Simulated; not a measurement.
```
YBRh3 (Pm-3m): phonons and vibrational spectra
1.0
     4.14944    0.00000    0.00000
     0.00000    4.14944    0.00000
     0.00000    0.00000    4.14944
Y B Rh
1 1 3
Direct
  0.00000 0.00000 0.00000
  0.50000 0.50000 0.50000
  0.00000 0.50000 0.50000
  0.50000 0.00000 0.50000
  0.50000 0.50000 0.00000
# method: DFT PBEsol, scalar-relativistic, plane waves, PAW; PAW set soft_1
# program: unnamed code
# settings of one run: cutoff 420 eV, 8×8×8 k-mesh, 4×4×4 q-mesh, Methfessel-Paxton occupations, smearing width 0.2 eV, PAW set soft 1
# cost: 4 runs, 25 min in all on 4 threads of Arm Neoverse V1, shared host (the runs of this entry)
# notes: With no gap, or one that is small against the smearing, the frequencies hang on the k mesh and the smearing, most of all near Kohn anomalies. The phonon runs are without spin polarisation, although the cell has an odd electron count. The PAW files were made for PBE and serve the other functionals too. These are harmonic frequencies at zero temperature: anharmonic shifts, linewidths and thermal expansion are left out.
# space group after relaxation (within 0.01 Å): Pm-3m
# volume per atom: 14.3 Å³
# electronic character: no gap on this mesh
# highest optical mode at the zone centre (no LO-TO term): 539 cm⁻¹
# lowest optical zone-centre mode: 115 cm⁻¹
# lowest mode on the q mesh (acoustic modes at Γ apart): 54.2 cm⁻¹
# highest frequency on the path or at a solved wavevector: 659 cm⁻¹
# zero-point energy per atom: 44.8 meV
# heat capacity at 300 K: 21.7 J/(mol atoms K)
# vibrational entropy at 300 K: 28.8 J/(mol atoms K)
# Debye temperature (second moment): 563 K
# imaginary modes on the 4×4×4 q mesh: none
```

[Logs are printed without paths, hosts, clocks, repeated set-up lines and the standing remarks that a program may print on its own settings, such as how far it seeks lower states.]

[Hosts, paths, dates, database ids (printed as entryN), source tags and the programs' standing remarks are cut or masked in the printed files.]
